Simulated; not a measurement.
# HgTe (Coloradoite, F-43m): phonons and vibrational spectra, part 2 of 2

How does HgTe (Coloradoite, F-43m) vibrate, and is this structure a minimum?

DFT PBEsol, scalar-relativistic, plane waves, PAW.

So far: Set-up; Bringing the structure to rest. The relaxed cell has a = 6.509 Å (conventional setting).

The database entry behind the starting cell differs from later determinations by our own check (about 0.5 % short), so it need not match the best structure at ambient conditions.

**3. Relaxing to small forces for the phonons**

Phonons need a cell at rest on their own settings, so the relaxation is repeated with tight tolerances on forces and stress, using the mesh and the filling of the phonon run that follows.

File input.yaml:

```yaml
crystal:
  lattice:
    - [0.0, 3.254686348, 3.254686348]
    - [3.254686348, 0.0, 3.254686348]
    - [3.254686348, 3.254686348, 0.0]
  atoms:
    - { symbol: Hg, position: [0.0, 0.0, 0.0] }
    - { symbol: Te, position: [0.25, 0.25, 0.25] }
kpoints:
  mp_grid: { grid: [14, 14, 14] }
hamiltonian:
  xc: pbesol
scf:
  occupations: { method: methfessel_paxton, width: 0.2 }
output:
  forces: true
  stress: true
  eigenvalues: true
relax:
  adjacent_minimum: "off"
  f_tol: 0.001
  max_steps: 60
  cell: { stress_tol: 0.01 }
```

Command:

```console
dft run input.yaml --threads 4 --pin off --max-ram 8192MiB --backend cpu --events-out ev --progress --plain --runs-dir out
```

Numbers of over 12 decimals in the logs are rounded to 6 here.

The program printed:

```text
[...]
Crystal: 2 atoms, lattice volume = 68.954 Å³
Basis set: ecut = 420 eV, 1363 PW (Γ), exchange–correlation on 64×64×64 points (8 copies of the dense FFT grid, shifted against one another)
Bands: 22, of which v1, the nominal top of the filled ones, is band 18 counted from 1 (17 counted from 0)
Symmetry: 24 space group operations
[...]
k-point 103: bands = [... 14 lower, 2.1163, 2.8321, 5.6859, 5.7804, 11.2203, 12.4915, 13.8219, 14.4582]
--- Relaxed structure (1 steps of the walk, 1 accepted, 1 SCFs on fresh bases) ---
[...]
cell:  # Å, volume = 68.9537 Å³
    - [0.0, 3.254686348, 3.254686348]
    - [3.254686348, 0.0, 3.254686348]
    - [3.254686348, 3.254686348, 0.0]
  atoms:
    - { symbol: Hg, position: [0.0, 0.0, 0.0] }
    - { symbol: Te, position: [0.25, 0.25, 0.25] }
[key lines of the parts left out:]
SCF converged after 6 iterations
Free energy (F): -20569.815276 eV
Fermi energy:    8.296909 eV
P = ⅓ Tr σ = -0.0034 GPa (-0.034 kbar)
```

Wall time 4.9 s (4 threads of AMD EPYC 9B14 (Zen 4), shared host); peak memory 0.58 GiB; 18 s of CPU time.

Little changed from the start: no atom moved by 0.005 Å and no cell edge by 0.1 %.

This step gave:

| Item | Value |
| --- | --- |
| pressure | -0.003389 GPa |

The forces vanish by symmetry and the pressure is -0.003 GPa, within the tolerances set. The cell now holds 34.48 Å³/atom.

**4. Zone-centre response**

The zone centre is the only wavevector solved here; it holds the modes that light can see, as far as symmetry allows. No field response is asked, since the mesh shows no gap.

input.yaml: that of step 3 with these lines changed.

```diff
@@ -15,9 +15,4 @@
 output:
-  forces: true
-  stress: true
   eigenvalues: true
-relax:
-  adjacent_minimum: "off"
-  f_tol: 0.001
-  max_steps: 60
-  cell: { stress_tol: 0.01 }
+phonons:
+  method: dfpt
```

The program printed:

```text
zone centre: on kpoints.mp_grid the ground state, and the responses unless they are solved on pairs of k-points, stand on 244 of the mesh's 2744 k-points, reduced under 8 symmetry operations, with k and −k counted as one. Each operation leaves every solved displacement unchanged or reverses it
[...]
Crystal: 2 atoms, lattice volume = 68.954 Å³
Basis set: ecut = 420 eV, 1363 PW (Γ), exchange–correlation on 64×64×64 points (8 copies of the dense FFT grid, shifted against one another)
Bands: 22, of which v1, the nominal top of the filled ones, is band 18 counted from 1 (17 counted from 0)
Symmetry: 24 space group operations
k-points: 244 of 2744 (irreducible under 8 space group operations, time reversal used)
[...]
SCF iter   1: F=—  HF=-20569.817217 eV  |F-HF|=—  |Δ(HF+E_count)|=         —  Δρ=2.71e-3  dr2=8.10e-3  ethr=1.77e-3  ⟨swp⟩=5.7  Hψ=24133  notcnv=0
[...]
SCF iter   8: F=-20569.815276 eV  HF=-20569.815276 eV  |F-HF|=3.64e-12  |Δ(HF+E_count)|=  4.37e-10  S|Δr|=    0.00e0  Δρ=8.23e-8  dr2=4.49e-12  ethr=1.00e-12  ⟨swp⟩=7.5  Hψ=26725  notcnv=0
SCF 1 converged in 8 iterations: F = -20569.815276 eV  dr2 = 4.49e-12
[...]
DFPT response loops at Γ: preconditioner auto → none (partly filled bands, converged f_vac=0.183); β = 0.50; Broyden in place of MSR1
SCF converged after 8 iterations
[...]
Free energy (F): -20569.815276 eV
[...]
Internal energy: -20569.815986 eV  (E = F + TS)
E sigma→0 (E₀):  -20569.815454 eV
Entropy (-TS):   0.000709 eV (0.355 meV/atom)
Fermi energy:    8.296908 eV
[...]
--- Band table (eV; the first three rows and the last of 244) ---
  k-point 0: bands = [... 14 lower, 1.5419, 7.4017, 8.2497, 8.2497, 8.2497, 12.4882, 12.4882, 12.4882]
  k-point 1: bands = [... 14 lower, 1.5410, 6.9436, 8.1910, 8.1910, 8.5695, 12.3920, 12.5685, 12.5685]
  k-point 2: bands = [... 14 lower, 1.5395, 6.1591, 8.0361, 8.0361, 8.9215, 12.3944, 12.7724, 12.7724]
  k-point 243: bands = [... 14 lower, 2.1163, 2.8321, 5.6859, 5.7804, 11.2203, 12.4915, 13.8219, 14.4582]
--- Phonons (Γ-DFPT): 2 representative perturbations + reference, on 244 of 2744 k-points (Σ response iterations 6) ---
  k mesh reduced under 8 symmetry operations, with k and −k counted as one. Each operation leaves every solved displacement unchanged or reverses it
  ASR residual: 1.800e-4 → 0.000e0 eV/Å²; symmetrization residual: 7.422e-5 eV/Å²
  ASR residual per site (eV/Å²): 1.80e-4 5.20e-5
  Γ frequencies (cm⁻¹): 0.00 0.00 0.00 108.89 108.89 108.89
  non-analytic LO–TO correction: not included (Born effective charges unavailable; polar crystals: no LO–TO splitting at Γ)
```

Run time: 19 s. Hardware: 4 threads; peak memory 1.3 GiB; 71 s of CPU time.

This step gave:

```yaml
sum_rule_residual_before_enforcement: 1.80e-4 eV/Å²
point_group: -43m
highest_optical_mode_at_the_zone_centre_no_lo_to_term: 108.9 cm⁻¹
lowest_optical_zone_centre_mode: 108.9 cm⁻¹
```

Patterns of degenerate modes are one choice out of their space. Modes at Γ, with each element's share of the kinetic energy:

```
mode  frequency (cm⁻¹)  symmetry  Hg %  Te %
   1               0.0  acoustic    61    39
   2               0.0  acoustic    61    39
   3               0.0  acoustic    61    39
   4             108.9        T2    39    61
   5             108.9        T2    39    61
   6             108.9        T2    39    61
```

Displacements in mode 5 (108.9 cm⁻¹), the largest set to 1:
```
Hg1  0.00 -0.64  0.13
Te2  0.00  1.00 -0.20
```

Before it was imposed, the acoustic sum rule was missed by 1.8e-4 eV/Å². Small misses are needed for a sound result but don't prove that mesh and cutoff are converged. The lowest optical mode is real, 109 cm⁻¹.

**5. Results**

```
space group after relaxation (within 0.01 Å)            : F-43m
volume per atom                                         : 34.5 Å³
electronic character                                    : no gap on this mesh
highest optical mode at the zone centre (no LO-TO term) : 109 cm⁻¹
lowest optical zone-centre mode                         : 109 cm⁻¹
imaginary modes at Γ (the only wavevector solved)       : none
```

The structure is stable against zone-centre distortions, since no mode there is imaginary; other wavevectors were not solved, so zone-boundary instabilities are untested. The optical modes at Γ form one degenerate level at 109 cm⁻¹. No dispersion was computed. Where the functional closes the gap at Γ, the partly filled states at that one point of a Γ-centred mesh soften the zone-centre modes by up to a few per cent. With no gap, or one that is small against the smearing, the frequencies hang on the k mesh and the smearing, most of all near Kohn anomalies. A semilocal functional can close a gap that the real compound would have, so the metallic treatment may be an artefact of the level. Spin-orbit coupling is left out, which can matter for the heavy elements here. These are harmonic frequencies at zero temperature: anharmonic shifts, linewidths and thermal expansion are left out.

[Logs are printed without paths, hosts, clocks, repeated set-up lines and the standing remarks that a program may print on its own settings, such as how far it seeks lower states.]

[Hosts, paths, dates, database ids (printed as entryN), source tags and the programs' standing remarks are cut or masked in the printed files.]
